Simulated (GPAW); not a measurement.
# Cu3N: optical spectrum from first principles, part 2 of 2

Aim: the dielectric function of Cu3N, and the optical constants that follow from it. The cell comes from an older database entry, whose edges can differ from later determinations, mostly by under a per cent.

GPAW 26.7.0; DFT, PBE, plane-wave PAW (GPAW data sets), scalar-relativistic, RPA, optical limit.

So far. Step 2 (Ground state): There is a gap, 0.17 eV on this mesh (points off the mesh can give less), so no carriers' term is needed.

The database entry behind the starting cell differs from later determinations by our own check (0.1 to 0.3 % short, probably kX units), so it need not match the best structure at ambient conditions.

**4. Dielectric function, RPA**

Transitions between filled and empty bands, summed over the zone, give the optical response, so mesh, band count and broadening shape it.

The induced potential is part of this response.

This step: DFT, PBE, plane-wave PAW (GPAW data sets), scalar-relativistic, RPA, optical limit (GPAW 26.7.0).

File df.py:

```python
from gpaw.response.df import DielectricFunction

df = DielectricFunction('full.gpw', frequencies={'type': 'nonlinear', 'domega0': 0.03, 'omega2': 8},
                        ecut=50,
                        eta=0.15,
                        nbands=46,
                        txt='df.txt')
for direction in ['x']:
    df.get_dielectric_function(xc='RPA', direction=direction, filename=f'df_{direction}.csv')
```

Started as:

```bash
OMP_NUM_THREADS=1 python df.py
```

The log of the run:

```text
Using integrator: PointIntegrator
NonLinearFrequencyDescriptor(from 0.000 to 51.018 eV, 468 points)
Nonperiodic BCs:  [False False False]
Using integrator: PointIntegrator
NonLinearFrequencyDescriptor(from 0.000 to 51.018 eV, 468 points)
Nonperiodic BCs:  [False False False]

Calculating chi0 body with:
    Ground state adapter containing:
    Number of spins: 1
    Number of kpoints: 512
    Number of irreducible kpoints: 35
    Number of completely occupied states: 19
    Number of partially occupied states: 19

    Linear response parametrization:
    q_c: [0.0, 0.0, 0.0]
    Number of frequency points: 468
    Planewave cutoff: 50.0
    Number of bands: 46
    Number of planewaves: 33
    Broadening (eta): 0.15

Integrating chi0 body.

Symmetries of q_c:
    Direct symmetries (Uq -> q): 48
    Indirect symmetries (TUq -> q): 0
In total 48 allowed symmetries.

35 groups of equivalent kpoints. 93.1640625% reduction.

Integral kind: spectral function

Calculating chi0 optical extensions with:
    Ground state adapter containing:
    Number of spins: 1
    Number of kpoints: 512
    Number of irreducible kpoints: 35
    Number of completely occupied states: 19
    Number of partially occupied states: 19

    Linear response parametrization:
    Number of frequency points: 468
    Planewave cutoff: 50.0
    Number of bands: 46
    Number of planewaves: 33
    Broadening (eta): 0.15
Integrating chi0 head and wings.

Symmetries of q_c:
    Direct symmetries (Uq -> q): 48
    Indirect symmetries (TUq -> q): 0
In total 48 allowed symmetries.

35 groups of equivalent kpoints. 93.1640625% reduction.

Integral kind: spectral function wings
```

Wall time 6.9 s (1 thread of Arm Neoverse V2, shared host); peak memory 0.24 GiB.

This step gave:

```
electronic dielectric constant ε∞, mean over x, y and z (by symmetry where fewer were run) : 16.62
```

Sum at mesh points, not converged in k; values under the direct gap are tails of Lorentzian lines. The Im ε, E ∥ x by photon energy; read off at these points:

photon energy (eV), Im ε, E ∥ x and a bar:
```
     0.00        0.0 
     0.50        2.3 ###
     1.00        8.0 ###########
     1.28       21.1 ##############################
     1.50       13.8 ####################
     2.00        6.2 #########
     2.50       10.9 ################
     3.00        5.1 #######
     3.50        9.2 #############
     3.64        9.7 ##############
     4.00        5.9 ########
     4.50        4.3 ######
     5.00        4.5 ######
     5.50        4.1 ######
     6.00        4.5 ######
     6.50        3.9 ######
     7.00        3.7 #####
     7.50        3.0 ####
     8.00        2.7 ####
     8.50        3.1 ####
     9.00        3.1 ####
     9.50        2.7 ####
    10.00        2.3 ###
    10.50        2.2 ###
    11.00        1.5 ##
    11.50        1.3 ##
    12.00        1.2 ##
    12.50        1.4 ##
    13.00        1.3 ##
    13.50        1.0 #
```

The reflectivity at normal incidence, E ∥ x has structure finer than the step of the table below, so its rows give means over 0.5 eV, whole bins alone (the curve runs from 0 to 14.0 eV). Peaks (eV: height): 1.31: 49.7, 2.62: 40.5, 3.81: 40.6, 6.28: 28.2, 10.74: 30.9, 13.08: 24.2.

Sum at mesh points, not converged in k. Reflectivity at normal incidence, E ∥ x against photon energy; means over each step:

| photon energy (eV) | reflectivity at normal incidence, E ∥ x (%) |
| --- | --- |
| 0.5 | 39.6 |
| 1.0 | 42.9 |
| 1.5 | 42.9 |
| 2.0 | 29.7 |
| 2.5 | 37.0 |
| 3.0 | 27.4 |
| 3.5 | 35.8 |
| 4.0 | 35.7 |
| 4.5 | 24.9 |
| 5.0 | 25.3 |
| 5.5 | 23.7 |
| 6.0 | 25.3 |
| 6.5 | 26.4 |
| 7.0 | 26.3 |
| 7.5 | 23.2 |
| 8.0 | 20.6 |
| 8.5 | 22.3 |
| 9.0 | 22.9 |
| 9.5 | 25.5 |
| 10.0 | 25.6 |
| 10.5 | 29.4 |
| 11.0 | 29.2 |
| 11.5 | 23.2 |
| 12.0 | 16.9 |
| 12.5 | 17.3 |
| 13.0 | 22.1 |
| 13.5 | 18.4 |

The loss function −Im 1/ε at q → 0, E ∥ x has structure finer than the step of the table below, so its rows give means over 0.5 eV, whole bins alone (the curve runs from 0 to 14.0 eV). Peaks (eV: height): 11.87: 0.900.

Sum at mesh points, not converged in k; values under the direct gap are tails of Lorentzian lines. Table of loss function −Im 1/ε at q → 0, E ∥ x by energy loss; means over each step:

| energy loss (eV) | loss function −Im 1/ε at q → 0, E ∥ x |
| --- | --- |
| 0.5 | 0.00793 |
| 1.0 | 0.0231 |
| 1.5 | 0.0748 |
| 2.0 | 0.0826 |
| 2.5 | 0.0846 |
| 3.0 | 0.120 |
| 3.5 | 0.0973 |
| 4.0 | 0.163 |
| 4.5 | 0.212 |
| 5.0 | 0.203 |
| 5.5 | 0.224 |
| 6.0 | 0.210 |
| 6.5 | 0.248 |
| 7.0 | 0.273 |
| 7.5 | 0.333 |
| 8.0 | 0.345 |
| 8.5 | 0.330 |
| 9.0 | 0.335 |
| 9.5 | 0.368 |
| 10.0 | 0.411 |
| 10.5 | 0.426 |
| 11.0 | 0.576 |
| 11.5 | 0.768 |
| 12.0 | 0.821 |
| 12.5 | 0.733 |
| 13.0 | 0.791 |
| 13.5 | 0.994 |

Sum at mesh points, not converged in k; values under the direct gap are tails of Lorentzian lines. Table of Im ε, E ∥ x by photon energy; read off at these points:

| photon energy (eV) | without local fields | with local fields |
| --- | --- | --- |
| 0.000 | 0 | 0 |
| 0.250 | 0.755 | 0.712 |
| 0.500 | 2.47 | 2.33 |
| 0.750 | 8.86 | 8.39 |
| 1.000 | 8.55 | 7.98 |
| 1.250 | 21.9 | 20.6 |
| 1.500 | 14.4 | 13.8 |
| 1.750 | 7.46 | 7.06 |
| 2.000 | 6.68 | 6.17 |
| 2.250 | 9.50 | 8.69 |
| 2.500 | 11.9 | 10.9 |
| 2.547 | 12.3 | 11.4 |
| 2.750 | 7.39 | 7.11 |
| 3.000 | 5.42 | 5.06 |
| 3.250 | 8.78 | 8.13 |
| 3.500 | 9.84 | 9.16 |
| 3.594 | 10.3 | 9.70 |
| 3.750 | 9.22 | 9.01 |
| 4.000 | 6.10 | 5.93 |
| 4.250 | 4.86 | 4.63 |
| 4.500 | 4.52 | 4.28 |
| 4.750 | 5.13 | 4.86 |
| 5.000 | 4.69 | 4.50 |
| 5.250 | 4.72 | 4.57 |
| 5.500 | 4.30 | 4.10 |
| 5.750 | 4.51 | 4.31 |
| 6.000 | 4.51 | 4.45 |
| 6.250 | 4.65 | 4.65 |
| 6.500 | 3.90 | 3.89 |
| 6.750 | 3.93 | 3.88 |
| 7.000 | 3.81 | 3.71 |
| 7.250 | 3.29 | 3.19 |
| 7.500 | 3.12 | 3.02 |
| 7.750 | 3.07 | 2.96 |
| 8.000 | 2.87 | 2.73 |
| 8.250 | 3.13 | 2.95 |
| 8.500 | 3.32 | 3.15 |
| 8.750 | 2.95 | 2.74 |
| 9.000 | 3.48 | 3.08 |
| 9.250 | 3.24 | 2.94 |
| 9.500 | 2.93 | 2.68 |
| 9.750 | 2.71 | 2.55 |
| 10.000 | 2.46 | 2.30 |
| 10.250 | 2.60 | 2.40 |
| 10.500 | 2.34 | 2.15 |
| 10.750 | 1.90 | 1.77 |
| 11.000 | 1.65 | 1.54 |
| 11.250 | 1.41 | 1.29 |
| 11.500 | 1.41 | 1.26 |
| 11.750 | 1.36 | 1.16 |
| 12.000 | 1.51 | 1.21 |
| 12.250 | 1.63 | 1.31 |
| 12.500 | 1.74 | 1.39 |
| 12.750 | 1.61 | 1.38 |
| 13.000 | 1.39 | 1.27 |
| 13.250 | 1.10 | 0.978 |
| 13.500 | 1.20 | 1.01 |
| 13.750 | 1.25 | 1.04 |

At chosen wavelengths:

| wavelength (nm) | n | k | R (%) | 1/α |
| --- | --- | --- | --- | --- |
| 1064 | 4.73 | 1.698 | 47.1 | 50 nm |
| 633 | 2.75 | 1.049 | 27.4 | 48 nm |
| 532 | 2.96 | 1.516 | 34.1 | 28 nm |
| 450 | 1.96 | 1.780 | 34.3 | 20 nm |
| 405 | 2.54 | 1.106 | 26.2 | 29 nm |
| 365 | 2.60 | 1.621 | 33.3 | 18 nm |
| 193 | 1.45 | 1.411 | 27.4 | 11 nm |

Below the direct gap, k and the depth come from the tails of the Lorentzian lines, not from transitions.

Rows near the edge hang on the gap, which this functional as a rule makes too small, and phonon-assisted absorption is left out.

**5. Outcome**

```yaml
electronic_dielectric_constant_eps_infinity_mean_over_x_y_and_z_by_symmetry_where_fewer_were_run_rpa: 16.6
```

What this shows: At this level (PBE, RPA) Cu3N has ε∞ = 16.6 and n = 4.28 at 1550 nm. On the mesh the gap is 0.17 eV and the least direct gap 0.71 eV, so on this mesh the band edges lie at different points. Local fields change the static value along x from 17.57 to 16.62 (-5 %). Excitons and phonon-assisted transitions are missing; PBE gaps are as a rule too small, which pulls the onset down and ε∞ up. The gap is small and seen on the mesh alone; bands may touch between the points, and no carriers' term was added. In this version of GPAW the matrix elements of the optical limit are incomplete, which can lower ε − 1 by up to a tenth where first-row anions or d states rule, and shift it by more in d metals. The sum runs over mesh points 0.21 Å⁻¹ apart with no interpolation, so peaks are partly noise of the mesh; over so small a direct gap single mesh points weigh heavily, so ε∞, n and their changes from run to run can be far off.

[Machine, clock and banner lines and Python warnings are left out of the logs.]

[Logs are printed without paths, hosts, clocks, repeated set-up lines and the standing remarks that a program may print on its own settings, such as how far it seeks lower states.]

[Hosts, paths, dates, database ids (printed as entryN), source tags and the programs' standing remarks are cut or masked in the printed files.]
